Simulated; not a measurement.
# Szigeti charge and bulk modulus of zinc-blende boron arsenide from its transverse optical mode

## What is wanted

Boron arsenide is of interest as a semiconductor that conducts heat very well. A group designing with it needs to know how strongly its optical vibrations couple to electric fields, and how stiff it is under pressure. Szigeti's two relations offer both from optical data: an effective ionic charge, and a bulk modulus $B$. They were made for ionic crystals, whereas BAs is mainly covalent, so the question is also which of the two numbers can be used.

## The model: polarisable ions in a local field

Let $w$ be the displacement of the positive sublattice relative to the negative one, $\mu$ the reduced mass and $v$ the volume of an ion pair. The charges $e_S$ and $Z^*$ are counted in units of $e$.

The field at an ion is found by cutting a sphere around it. The dipoles inside cancel at a site of cubic symmetry, and the charge on the sphere's surface contributes

$$\frac{P}{4\pi\varepsilon_0}\int_0^\pi \cos^2\theta\;2\pi\sin\theta\,d\theta=\frac{P}{3\varepsilon_0},\qquad E_{\rm loc}=E+\frac{P}{3\varepsilon_0}.$$

This assumes point dipoles. With a short-range force constant $\Phi_0$ and a total electronic polarisability $\alpha$ for the pair,

$$\mu\ddot w=-\Phi_0w+e_Se\,E_{\rm loc},\qquad P=\frac{e_Se\,w+\alpha E_{\rm loc}}{v}.$$

For fixed ions this gives the Clausius-Mossotti relation, $\alpha/(3\varepsilon_0v)=(\varepsilon_\infty-1)/(\varepsilon_\infty+2)$. Eliminating $E_{\rm loc}$ and $\alpha$ then leads to

$$P=\frac{Z^*e\,w}{v}+\varepsilon_0(\varepsilon_\infty-1)E,\qquad Z^*=\frac{\varepsilon_\infty+2}{3}\,e_S,$$

$$\mu\ddot w=-\left[\Phi_0-\frac{(\varepsilon_\infty+2)e_S^2e^2}{9\varepsilon_0v}\right]w+Z^*e\,E.$$

A long transverse wave has $E=0$ if retardation is neglected, so the bracket is $\mu\omega_T^2$. In a static field $w=Z^*eE/(\mu\omega_T^2)$, which gives the first relation:

$$\varepsilon_s-\varepsilon_\infty=\frac{Z^{*2}e^2}{\varepsilon_0\mu\omega_T^2v}=\left(\frac{\varepsilon_\infty+2}{3}\right)^2\frac{e_S^2e^2}{\varepsilon_0\mu\omega_T^2v}.$$

Using it to remove $e_S$ from the bracket yields

$$\Phi_0=\mu\omega_T^2\,\frac{\varepsilon_s+2}{\varepsilon_\infty+2}.$$

## From the optical mode to compression

Now assume that $\Phi_0$ comes only from a central potential $\varphi(r)$ between $z$ nearest neighbours in directions $\mathbf n_i$. The second-order energy of a relative displacement is

$$\frac12\sum_{i=1}^{z}\left[\varphi''(\mathbf n_i\cdot\mathbf w)^2+\frac{\varphi'}{r_0}\left(w^2-(\mathbf n_i\cdot\mathbf w)^2\right)\right].$$

Cubic symmetry makes $\sum_i(\mathbf n_i\cdot\mathbf w)^2=zw^2/3$, hence

$$\Phi_0=\frac z3\left(\varphi''+\frac{2\varphi'}{r_0}\right).$$

The static energy of a pair is $U=z\varphi(r)-A/r$, where $A/r$ is the Madelung attraction. Equilibrium requires $z\varphi'=-A/r_0^2$, so

$$\frac{d^2U}{dr^2}=z\varphi''-\frac{2A}{r_0^3}=z\left(\varphi''+\frac{2\varphi'}{r_0}\right)=3\Phi_0.$$

The size of $A$ has dropped out. Since $v\propto r^3$, $dr/dv=r/(3v)$, and the second relation follows:

$$B=v\frac{d^2U}{dv^2}=\frac{r_0^2}{9v}\frac{d^2U}{dr^2}=\frac{r_0^2\Phi_0}{3v}.$$

## Inputs

The static constant $\varepsilon_s$ is listed as $\varepsilon_0^{\rm s}$.

| quantity | symbol | value | unit | origin |
| --- | --- | --- | --- | --- |
| cubic lattice constant | $a$ | 4.7317 | Å | computed [1] |
| mass of As (positive Born charge) | $M_+$ | 74.922 | u | tabulated atomic mass (natural abundance) |
| mass of B (negative Born charge) | $M_-$ | 10.810 | u | tabulated atomic mass (natural abundance) |
| transverse optical frequency | $\tilde\nu_T$ | 699.9 | cm⁻¹ | computed [1] |
| electronic dielectric constant | $\varepsilon_\infty$ | 9.658 | – | computed [1] |
| static dielectric constant | $\varepsilon_0^{\rm s}$ | 9.774 | – | computed [1] |
| elastic constant C₁₂ | $C_{12}$ | 75.8 | GPa | computed [1] |
| elastic constant C₄₄, ions relaxed | $C_{44}$ | 156 | GPa | computed [1] |

[1] Computed: unnamed code, DFT LDA, scalar-relativistic, plane waves, PAW; PAW set soft_1.

Constants: $u$ = 1.6605×10⁻²⁷ kg; $c$ = 2.9979×10⁸ m/s; $e$ = 1.6022×10⁻¹⁹ C; $\varepsilon_0$ = 8.8542×10⁻¹² F/m.

The vibrational and elastic runs used the same cell volume, so the comparison between them is made at one density.

The runs behind the computed values (settings):

| task | program | k mesh | cutoff | occupations | volume an atom (Å³) | gap on the mesh (eV) |
| --- | --- | --- | --- | --- | --- | --- |
| phonons by linear response | unnamed code | 12×12×12 | 420 eV | fixed | 13.242 | 1.11 |
| elastic | unnamed code | 10×10×10 | 420 eV | fixed | 13.242 | 1.11 |

## Working

The geometry and the reduced mass are

$$r_0=\frac{\sqrt3}{4}\,a=\frac{\sqrt3\times4.7317}{4}=2.049\ \text{Å},$$

$$v=\frac{a^3}{4}=\frac{4.7317^3}{4}=26.48\ \text{Å}^3,$$

$$\mu=\frac{74.922\times10.810}{74.922+10.810}=9.447\ \text{u}.$$

With $\omega_T=2\pi c\tilde\nu_T$, and a factor of 100 to turn cm⁻¹ into m⁻¹,

$$\mu\omega_T^2=9.447\times1.6605\times10^{-27}\left(2\pi\times2.9979\times10^{8}\times100\times699.9\right)^2=272.6\ \text{N/m}.$$

The first relation gives the Born charge and then the Szigeti charge:

$$Z^*=\frac{\sqrt{(9.774-9.658)\times8.8542\times10^{-12}\times272.6\times26.48\times10^{-30}}}{1.6022\times10^{-19}}=0.537,$$

$$e_S=\frac{3\times0.537}{9.658+2}=0.138.$$

For the second relation,

$$\Phi_0=272.6\times\frac{9.774+2}{9.658+2}=275.3\ \text{N/m},$$

$$B=\frac{(2.049\times10^{-10})^2\times275.3}{3\times26.48\times10^{-30}}\ \text{Pa}=145.5\ \text{GPa}.$$

| quantity | model | reference value | unit | model less reference |
| --- | --- | --- | --- | --- |
| bulk modulus, against the direct calculation (from the computed elastic constants, (C₁₁ + 2C₁₂)/3) | 145.5 | 147.1 (a) | GPa | −1.6 (−1.1 %) |
| Born charge, against linear response | 0.537 | 0.539 (a) | e | −0.0020 (−0.4 %) |
| bulk modulus, against measurement (literature experimental value) | 145.5 | 148 (b) | GPa | −2.5 (−1.7 %) |

(a) Full calculation, as in [1].

(b) Measured: "Basic Physical Properties of Cubic Boron Arsenide" (2019, arXiv:1911.11281); earlier experiment; literature value quoted in a summary table.

## How far to trust the charge

The agreement in $Z^*$ is no test of the physics: the computed static constant was built from the linear-response charge, and the first relation merely recovers it, within rounding.

The Szigeti charge depends on the Lorentz field. Valence charge spread along the bonds feels a smaller local-field correction than point dipoles do. With no correction at all, $e_S$ would equal $Z^*$, so the choice of local field moves the answer anywhere between 0.138 and 0.537. For coupling to a macroscopic field, $Z^*$ is the charge to use.

## Why the bulk modulus comes out so well

The estimate lies 1.1 % below the direct calculation. It lies 1.7 % below the measured value, a literature figure quoted second-hand. The dielectric constants hardly matter here, since they change $\Phi_0$ by only one per cent.

The assumption of central forces between nearest neighbours alone, however, is badly wrong, as $C_{44}$ shows. Take a shear $\gamma$ in the $xy$ plane and let the sublattices shift along $z$ by $w=-\gamma r_0/\sqrt3$. The four bonds, along $(1,1,1)$, $(1,-1,-1)$, $(-1,1,-1)$ and $(-1,-1,1)$, then change length by

$$\pm\left(\frac{\gamma r_0}{3}+\frac{w}{\sqrt3}\right)=0.$$

Central nearest-neighbour springs therefore give no relaxed $C_{44}$. Coulomb forces add little, because they scale as the square of a small charge. The computed 156 GPa must therefore come mostly from forces that the model leaves out, such as resistance to bending the bond angles and forces between second neighbours.

These two omissions act on the estimate in opposite directions. The optical mode changes the bond angles, so resistance to bending raises its frequency and with it the estimate; uniform compression leaves the angles as they are and does not call on that resistance. Repulsion between second neighbours stiffens compression but not the optical mode, in which like atoms move together, so the estimate misses it. Errors of opposite sign can thus cancel, and the close result does not show that the model's picture of the forces is right.

## Recommendation

For design, take the directly computed 147.1 GPa or the measured 148 GPa. The second relation supports them numerically, but its derivation would not justify an error bar of one per cent in BAs. For polar coupling take $Z^*\approx0.54$.

A better bulk modulus calls for sound velocities measured on a good single crystal. A better charge calls for the splitting of the optical lines. In a longitudinal wave $\varepsilon_0E+P=0$, so $E=-Z^*e\,w/(\varepsilon_0\varepsilon_\infty v)$ and

$$\mu(\omega_L^2-\omega_T^2)=\frac{Z^{*2}e^2}{\varepsilon_0\varepsilon_\infty v}.$$

This avoids subtracting two separately measured dielectric constants, where an error of one per cent in either is almost as large as their difference. The crystal should contain a single boron isotope, since the two natural ones shift the optical frequency by roughly 4 %, against a splitting of less than 1 %.

## Range of validity

- **Temperature:** The formulas describe a harmonic lattice with static binding energy. They serve well below about 1000 K, the temperature equivalent of the optical quantum. Towards that temperature, thermal expansion and anharmonic shifts call for a free-energy calculation.
- **Size:** The crystal must be many cells across. In particles of a few nanometres, surface bonds and surface modes take over. At optical wavelengths long enough for retardation to matter, the transverse mode becomes a polariton.
- **Doping:** The first relation needs an insulating crystal. Free carriers screen the static field, and once their plasma frequency nears the optical frequency, coupled plasmon-phonon modes replace the longitudinal vibration.
- **Coupling:** Polarisation and restoring force must be linear in $w$ and $E$. Where bonds are directional, as here, the second relation has no secure basis, and the full set of force constants or a direct elastic calculation replaces it.

Measured cost of this study's runs, whether or not they are used above (LDA, BAs, 2 atoms, cutoff 420 eV), on shared hosts:

| run | k-mesh | hardware | runs | wall time |
| --- | --- | --- | --- | --- |
| cell relaxation | 8×8×8 | 8 threads of AMD EPYC 7B13 (Zen 3) | 2 | 0.75 to 1.1 s each |
| cell relaxation (altered settings) | 8×8×8 | 8 threads of AMD EPYC 7B13 (Zen 3) | 1 | 1 s |
| cell relaxation | 12×12×12 | 8 threads of AMD EPYC 7B13 (Zen 3) | 1 | 1 s |
| DFPT phonons and Raman tensors | 12×12×12 | 8 threads of AMD EPYC 7B13 (Zen 3) | 1 | 34 s |
| cell relaxation | 10×10×10 | 8 threads of AMD EPYC 9B45 (Zen 5) | 2 | 0.5 to 0.71 s each |
| elastic constants | 10×10×10 | 8 threads of AMD EPYC 9B45 (Zen 5) | 1 | 2.5 s |

[Starting structures of one or more of these runs were taken from the Crystallography Open Database.]
